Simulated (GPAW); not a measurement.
SnS2 (P-3m1): how ε∞ follows the gap

The empty bands of SnS2 (P-3m1) are shifted up rigidly by Δ, and ε∞ along x is computed for each shift. x, y and z are the Cartesian axes of the input cell.

It takes space group P-3m1 (No. 164, trigonal). The conventional cell has a = 3.639 Å, b = 3.639 Å, c = 5.868 Å, α = 90.00°, β = 90.00°, γ = 120.00°. Around Sn on site a lie 6 S at 2.56 Å. S on site d has 3 Sn at 2.56 Å as nearest neighbours.

Method: GPAW 26.7.0, PBE, RPA, k-mesh 12×12×5, local fields up to 50 eV, Lorentzian half width 0.15 eV.

Launch of the response step: `OMP_NUM_THREADS=1 python df.py`. The series took 6.0 min in all, its band step included, on 1 thread of Arm Neoverse V2, on a shared host.

| Δ (eV) | ε∞ along x |
| --- | --- |
| 0.00 | 7.946 |
| 0.40 | 7.440 |
| 0.80 | 7.012 |
| 1.20 | ? |
| 1.60 | 6.323 |
| 2.00 | 6.040 |

With one effective transition at E₀ and fixed dipole strength, ε∞ − 1 = A/(E₀ + Δ), so 1/(ε∞ − 1) is linear in Δ.

Working, on the rows shown:

| x = Δ (eV) | y = 1/(ε∞ − 1) |
| --- | --- |
| 0 | 0.143968 |
| 0.4 | 0.15528 |
| 0.8 | 0.166334 |
| 1.6 | 0.187864 |
| 2 | 0.198413 |

Means: x̄ = 0.96, ȳ = 0.17037. Σ(x − x̄)(y − ȳ) = 0.0748, Σ(x − x̄)² = 2.752. Slope = 0.0748 / 2.752 = 0.02718; intercept = ȳ − slope · x̄ = 0.14428. Turned back into ε∞ along x, the line misses the rows shown by at most 0.015.

Predict the last column of the withheld row from the fit.

At x = 1.2 the line gives y = 0.1769, that is 6.653. The run gave 6.644, so the interpolation is off by 0.0091, 0.5 % of the range in the table.

Refitted with all rows, the slope is 0.0272 and the intercept 0.1443. These give E₀ = intercept/slope = 5.3 eV, far above the least direct gap of 1.96 eV: most of the screening comes from transitions well over the edge. Over the first step ε∞ falls by 16 % per eV. The cell comes from an older database entry, whose edges can be off by a per cent or so. Excitons are left out; PBE gaps are as a rule too small. The values come from a sum over the points of one k-mesh and carry its error, which grows as the direct gap shrinks. Spin-orbit coupling is left out.
